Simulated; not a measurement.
# H_O (+1) in a 90-atom cell of La2O3 (P-3m1), part 2 of 2

How does the lattice of La2O3 (P-3m1) respond to H_O at charge +1, and which states lie at the filling edge? The model is a cell of 90 host atoms with 1 O taken out and 1 H put in.

Plane-wave PAW DFT, PBE; relaxation and single points of a defect supercell at fixed charge in a uniform background.

So far: The structure; Relaxation, PBE.

## (3) Single point on the relaxed structure

Level of this step: plane-wave PAW DFT, PBE; single point of a charged defect supercell on the structure relaxed with PBE; PAW set soft_1.

This run also reports how far each state near the gap is spread.

qp1.point/input.yaml

```yaml
crystal:
  checkpoint: "../qp1.relax_smeared.run"
  host: checkpoint
total_charge: 1
basis:
  ecutwfc: 420
  xc_grid: 2
hamiltonian:
  xc: pbe
  pseudopotentials: { kind: paw, paw: { folder: soft_1 } }
kpoints:
  mp_grid: { grid: [1, 1, 1] }
scf:
  occupations: { method: fermi_dirac, width: 0.01 }
  max_iter: 60
output:
  forces: true
  eigenvalues: true
  charged_corrections:
    epsilon: [4.91, 4.91, 4.84]
    static_epsilon: [26.3, 26.3, 27.07]
    defect_position: [0.666667, 0.666667, 0.5]
  eigenstates: { localisation: true }
  populations: true
  band_densities: [{ bands: [v1, v1] }, { bands: [c1, c1] }]
  write_density: true
  write_potential: true
  volumetric_format: npy
checkpoint:
  read: "../qp1.relax_smeared.run"
  write: "../qp1.point.run"
  compress: false
  write_wavefunctions: false
  write_every: 100000
```

On the command line:

```sh
dft run input.yaml --threads 4 --pin off --max-ram 11304MiB --backend cpu --events-out ev --progress --plain --runs-dir out
```

Numbers of over 12 decimals in the logs are rounded to 6 here.

Log:

```text
[...]
crystal.checkpoint: the structure is that of <dir>, a `relax` run, at its step 10: its result, under pbe at a charge of 1 e; 90 atoms read, 0 with a starting moment; crystal.structure_sha256 for this input is
La: projections on atomic orbitals take those of the free atom [Kr 4d10] 4f0 5s2 5p6 5d1 6s2, of charge +0.00 (hamiltonian.pseudopotentials.projection_atoms); the dataset's partial waves leave at most 1.9e-5 of an orbital's norm unspanned inside its sphere
[...]
Crystal: 90 atoms, lattice volume = 1497.829 Å³
Basis set: ecut = 420 eV, 29333 PW (Γ), exchange–correlation on 160×160×180 points (8 copies of the dense FFT grid, shifted against one another)
Bands: 447, of which v1, the nominal top of the filled ones, is band 357 counted from 1 (356 counted from 0)
Symmetry: 1 space group operations
[...]
k-points: 1
[...]
SCF iter   1: F=—  HF=-255283.554773 eV  |F-HF|=—  |Δ(HF+E_count)|=         —  Δρ=1.29e-6  dr2=1.51e-8  ethr=6.67e-12  ⟨swp⟩=5.0  Hψ=1148  notcnv=0
[...]
SCF iter   2: F=-255283.554774 eV  HF=-255283.554774 eV  |F-HF|=8.00e-9  |Δ(HF+E_count)|=   1.25e-8  Δρ=7.90e-7  dr2=6.60e-9  ethr=2.11e-12  ⟨swp⟩=7.0  Hψ=2240  notcnv=0
SCF 1 converged in 2 iterations: F = -255283.554774 eV  dr2 = 6.60e-9
[...]
SCF converged after 2 iterations
Free energy (F): -255283.554774 eV
[...]
Internal energy: -255283.554774 eV  (E = F + TS)
E sigma→0 (E₀):  -255283.554774 eV
Fermi energy:    11.286379 eV
[...]
--- Forces (eV/Å), atoms counted from 1 ---
  atom   1  La    -0.00157278    -0.00130496    -0.00066147
  atom   2  La    -0.00015736     0.00103475    -0.00058521
  [... 38 atoms left out ...]
  atom  41  La    -0.00032871     0.00112081    -0.00188222
  [... 2 atoms left out ...]
  atom  44  O      0.00055365     0.00009223     0.00124755
  [... 2 atoms left out ...]
  atom  47  La     0.00115289     0.00061026     0.00202974
  atom  48  O     -0.00002750    -0.00107006    -0.00061854
  [... 2 atoms left out ...]
  atom  51  La     0.00105730    -0.00034771    -0.00196544
  [... 6 atoms left out ...]
  atom  58  O     -0.00061497     0.00120894    -0.00239931
  [... 18 atoms left out ...]
  atom  77  La    -0.00161392     0.00137513     0.00248094
  [... 3 atoms left out ...]
  atom  81  La    -0.00021427    -0.00115031    -0.00160483
  [... 5 atoms left out ...]
  atom  87  La     0.00004624    -0.00215727     0.00306180
  [... 2 atoms left out ...]
  atom  90  H     -0.00146950    -0.00142252    -0.00012007
  max |Σ_I F_I| component: 1.48e-5 eV/Å
[...]
F Makov-Payne    = n/a  (the rows are of the electrons' constant alone; dft place-levels tells what screens the charge)
[...]
--- Band table (eV) ---
[...]
--- Löwdin populations: 90 sites ---
  site symbol       q [e]
     0     La     10.1290
     1     La     10.1277
  [... 38 atoms left out ...]
    40     La     10.1769
  [... 2 atoms left out ...]
    43      O      6.4954
  [... 2 atoms left out ...]
    46     La     10.1769
    47      O      6.4954
  [... 2 atoms left out ...]
    50     La     10.1769
  [... 6 atoms left out ...]
    57      O      6.4952
  [... 18 atoms left out ...]
    76     La     10.1769
  [... 3 atoms left out ...]
    80     La     10.1769
  [... 5 atoms left out ...]
    86     La     10.1768
  [... 2 atoms left out ...]
    89      H      1.2752
  spilling = 0.001998 (of n_electrons = 714.000000)
--- Band densities, each state counted as filled ---
  window                                       electrons  max residual (eV)  cut levels
  bands: [v1, v1]                               2.000000             3.3e-9           0
  bands: [c1, c1]                               2.000000             1.7e-5           0
```

It took 22 s on 4 threads of Arm Neoverse V1, shared host; peak memory 2.1 GiB.

States next to the filling edge at the first k-point, on the run's own zero (eigenstates.tsv). The participation number counts the atoms that a state is spread over, of 90; bands count from 0.

```csv
spin,band,energy (eV),occupation,participation,largest share on,share
both,351,9.260,2.00,55.6,O9,0.03
both,352,9.261,2.00,56.7,O85,0.03
both,353,9.309,2.00,37.8,O75,0.04
both,354,9.314,2.00,30.5,O20,0.07
both,355,9.314,2.00,30.6,O40,0.07
both,356,9.389,2.00,37.5,H90,0.05
both,357,13.183,0.00,78.3,La41,0.02
both,358,13.235,0.00,76.7,La12,0.02
both,359,13.346,0.00,57.0,La57,0.04
both,360,13.346,0.00,57.0,La11,0.04
both,361,13.377,0.00,58.6,La2,0.03
```

Under PBE at the zone centre alone, the highest filled state is spread over 37 of 90 atoms, and the lowest empty one, 3.79 eV above it, is spread over 78 of 90 atoms.

Löwdin populations of the atoms near the centre, and their excess over far atoms of the same element, which can also hold differences between inequivalent host sites (the log counts sites from 0):

```csv
atom,distance from the centre (Å),electrons,excess
H90,0.00,1.275,-
La47,2.82,10.177,0.049
La77,2.82,10.177,0.049
La41,2.82,10.177,0.049
La81,2.82,10.177,0.049
La87,2.82,10.177,0.049
La51,2.83,10.177,0.049
O48,3.07,6.495,-0.058
```

Smooth density of the highest filled band in the ab plane at fractional z = 0.500, through the centre, with atoms of O and H within 0.45 Å of it.

Values in units of 1e-2 Å⁻³, 13 rows by 16 columns, each cell a mean:
```
1.0 0.0 0.0 0.0 0.0 0.0 0.0 0.0 0.0 0.3 5.0 1.8 0.1 0.0 0.6 5.5
0.0 0.0 0.0 0.0 0.0 0.0 0.0 0.0 0.0 0.2 0.3 0.1 0.0 0.0 0.2 0.3
0.0 0.0 0.0 0.0 0.0 0.0 0.0 0.0 0.0 0.0 0.1 0.2 0.1 0.0 0.0 0.0
1.9 1.1 0.2 0.1 0.9 2.0 1.5 0.2 0.0 0.2 1.8 2.3 0.4 0.0 0.1 1.4
6.3 1.1 0.1 0.4 4.1 6.7 2.1 0.1 0.1 1.0 5.7 2.5 0.2 0.0 0.6 5.2
0.2 0.0 0.0 0.1 0.1 0.2 0.1 0.0 0.1 0.5 0.6 0.2 0.0 0.0 0.2 0.1
0.0 0.0 0.0 0.0 0.0 0.0 0.1 0.0 0.0 0.0 0.0 0.1 0.0 0.0 0.0 0.0
0.0 0.0 0.0 0.0 0.0 0.9 1.5 0.2 0.0 0.1 1.0 1.4 0.1 0.0 0.0 0.0
0.0 0.0 0.0 0.1 2.0 6.7 2.1 0.1 0.0 0.4 7.3 3.1 0.1 0.0 0.0 0.0
0.0 0.0 0.0 0.4 3.0 1.3 0.0 0.0 0.0 0.3 3.4 1.0 0.0 0.0 0.0 0.0
0.0 0.0 0.1 0.1 0.1 0.0 0.0 0.0 0.0 0.1 0.2 0.1 0.0 0.0 0.0 0.0
0.5 0.7 0.2 0.0 0.0 0.0 0.0 0.0 0.0 0.0 0.5 0.8 0.1 0.0 0.0 0.0
6.8 1.5 0.1 0.0 0.0 0.0 0.0 0.0 0.0 0.4 6.1 2.9 0.1 0.0 0.1 1.0
```
Columns run along a (11.8 Å), rows up along b (11.8 Å). Atoms in or near the plane, at fractional coordinates: O at (0.00, 0.00), O at (0.00, 0.33), O at (0.00, 0.67), O at (0.33, 0.00), O at (0.33, 0.33), O at (0.33, 0.67), O at (0.67, 0.00), O at (0.67, 0.33), H at (0.67, 0.67).

Smooth density of the lowest empty band in the ab plane at fractional z = 0.500, through the centre, with atoms of O and H within 0.45 Å of it.

Values in units of 1e-3 Å⁻³, 13 rows by 16 columns, each cell a mean:
```
0.1 0.4 0.5 0.1 0.0 0.0 0.0 0.4 0.5 0.2 0.1 0.2 0.1 0.1 0.2 0.1
0.0 0.1 0.4 0.4 0.1 0.5 0.3 0.0 0.1 0.2 0.8 0.8 0.2 0.9 0.7 0.2
0.1 0.4 0.8 0.3 0.4 0.8 0.3 0.1 0.0 0.3 0.8 0.3 0.4 0.8 0.3 0.1
0.2 0.3 0.2 0.1 0.3 0.3 0.1 0.5 0.7 0.1 0.0 0.0 0.1 0.5 0.6 0.2
0.4 0.2 0.0 0.1 0.3 0.2 0.3 1.0 0.7 0.1 0.0 0.0 0.4 1.1 0.5 0.1
0.6 0.2 0.3 0.6 0.3 0.1 0.2 0.3 0.3 0.1 0.2 0.3 0.1 0.2 0.1 0.3
0.6 0.1 0.7 0.6 0.1 0.0 0.3 1.0 0.9 0.2 1.1 0.9 0.2 0.0 0.1 0.7
0.1 0.1 0.2 0.3 0.2 0.1 0.3 0.6 0.2 0.3 0.5 0.2 0.1 0.3 0.1 0.1
0.0 0.1 0.7 0.7 0.3 0.2 0.1 0.1 0.0 0.1 0.2 0.2 0.5 0.8 0.2 0.0
0.1 0.1 0.4 0.3 0.3 0.4 0.3 0.1 0.3 0.3 0.3 0.2 0.4 0.2 0.1 0.0
0.7 0.2 0.0 0.1 0.5 0.8 0.3 0.4 0.9 0.4 0.1 0.1 0.4 0.7 0.2 0.4
0.5 0.2 0.1 0.1 0.2 0.3 0.1 0.3 0.2 0.1 0.1 0.2 0.5 0.5 0.1 0.6
0.4 0.3 0.7 0.5 0.0 0.0 0.0 0.3 0.7 0.4 0.3 0.2 0.1 0.0 0.1 0.2
```
Columns run along a (11.8 Å), rows up along b (11.8 Å). Atoms in or near the plane, at fractional coordinates: O at (0.00, 0.00), O at (0.00, 0.33), O at (0.00, 0.67), O at (0.33, 0.00), O at (0.33, 0.33), O at (0.33, 0.67), O at (0.67, 0.00), O at (0.67, 0.33), H at (0.67, 0.67).

Electrostatic potential energy in the ab plane at fractional z = 0.500, through the centre, with atoms of O and H within 0.45 Å of it. With pseudopotentials it is smooth inside the atoms' cores, unlike the true potential.

Values in eV, 13 rows by 16 columns, each cell a mean:
```
  0  12  11  13   0  -8  11  11  12   9  -9   8  12  11  13  -6
 12  10  10  12  13  12  10  10  12  13  13  11  10  11  13  13
 12  12  12  10  11  12  13  12  10  10  11  12  12  11  10  11
 -7  10  12  11  11  -5   5  13  11  12  10   9  13  11  11   9
-14  11  11  13  -5 -19   8  12  12  13  -4   8  12  11  13 -13
 13  10  10  13  12  12  11  10  11  13  13  12  10  11  13  12
 12  11  11  11  11  11  11  11  11  11  11  12  11  11  10  11
  6  13  12  10  12   9  11  13  10  11  11   8  13  11  10  12
-21  10  12  12   0 -24   3  12  11  10 -19 -12  13  11  13 -11
  9  11  10  13   5   4  12  10  12  11   0  11  11  11  13   3
 11  10  11  12  12  12  10  10  11  12  12  11  10  11  12  12
 12  13  12  10  11  13  13  13  10  10  12  12  13  11  10  12
-20   8  12  12   8 -17   0  13  11  12 -12 -12  13  11  12   0
```
Columns run along a (11.8 Å; values clipped at the 3rd and 97th percentile), rows up along b (11.8 Å). Atoms in or near the plane, at fractional coordinates: O at (0.00, 0.00), O at (0.00, 0.33), O at (0.00, 0.67), O at (0.33, 0.00), O at (0.33, 0.33), O at (0.33, 0.67), O at (0.67, 0.00), O at (0.67, 0.33), H at (0.67, 0.67).

From the caveats of place-levels on the PBE run of this state at the zone centre alone, each cut to its opening words:

- charge +1: it parts from the run at its places by a charge that spreads by about 4.9 Å along one vector (1.8 Å or more is wide), by its potential at epsilon [4.91, 4.91, [...]
- charge +1: its only k-point is the zone centre, where a defect's energies can be off by tenths of an eV or more
- charge +1: its displacements don't fall off away from the defect: farther atoms stand 0.028 Å off the host's places

## (4) Outcome

```json
{
 "charge": "+1",
 "total moment": "none, the run has no spin polarisation",
 "energy gained in the first finished relaxation of this state as set up": "1.65 eV, from the randomly displaced start",
 "largest displacement from the ideal sites": "0.09 Å",
 "neighbours of H90": "La 2.82, La 2.82, La 2.82, La 2.83, La 2.83, La 2.83 Å",
 "move of H90 off its site": "0.00 Å",
 "highest filled state at the first k-point": "spread over 37 of 90 atoms",
 "lowest empty state at the first k-point": "3.79 eV above it, spread over 78 of 90 atoms"
}
```

At charge +1 the cell relaxes by 1.65 eV from its start (a figure that depends in part on that start) in its first finished relaxation; after the last one (PBE) atoms stand up to 0.09 Å from the ideal sites; at the first k-point the highest filled state is spread over 37 of 90 atoms and the lowest empty one lies 3.79 eV above it. place-levels (PBE) holds charge +1 at 0 μB, and puts (+1/−1) at 3.66 eV above the valence top, with a gap of 3.84 eV. The energy fell by 1.648 eV from the randomly displaced start; against the sites as typed, O48 ends farthest off, by 0.09 Å. Against a neutral run at the same places, place-levels reads the difference in charge as wide (4.95 Å where it is widest against the cell, wide from 1.77 Å); the carrier so read can be that of either run. Limits: sampling at the zone centre alone can move energies of charged and open-shell states by tenths of an eV or more in cells of this size; PBE makes the gap too small and tends to spread out bound carriers; spin–orbit coupling, which can matter with heavy atoms, is left out.

[Logs are printed without paths, hosts, clocks, repeated set-up lines and the standing remarks that a program may print on its own settings, such as how far it seeks lower states.]

[Hosts, paths, dates, database ids (printed as entryN), source tags and the programs' standing remarks are cut or masked in the printed files.]

[A defect's name tells the site on which it was built; relaxed atoms can leave that site.]

[For some hosts the program warned that the k-mesh of the response run may be too coarse for force constants and the static dielectric constant; such warnings are not shown here.]
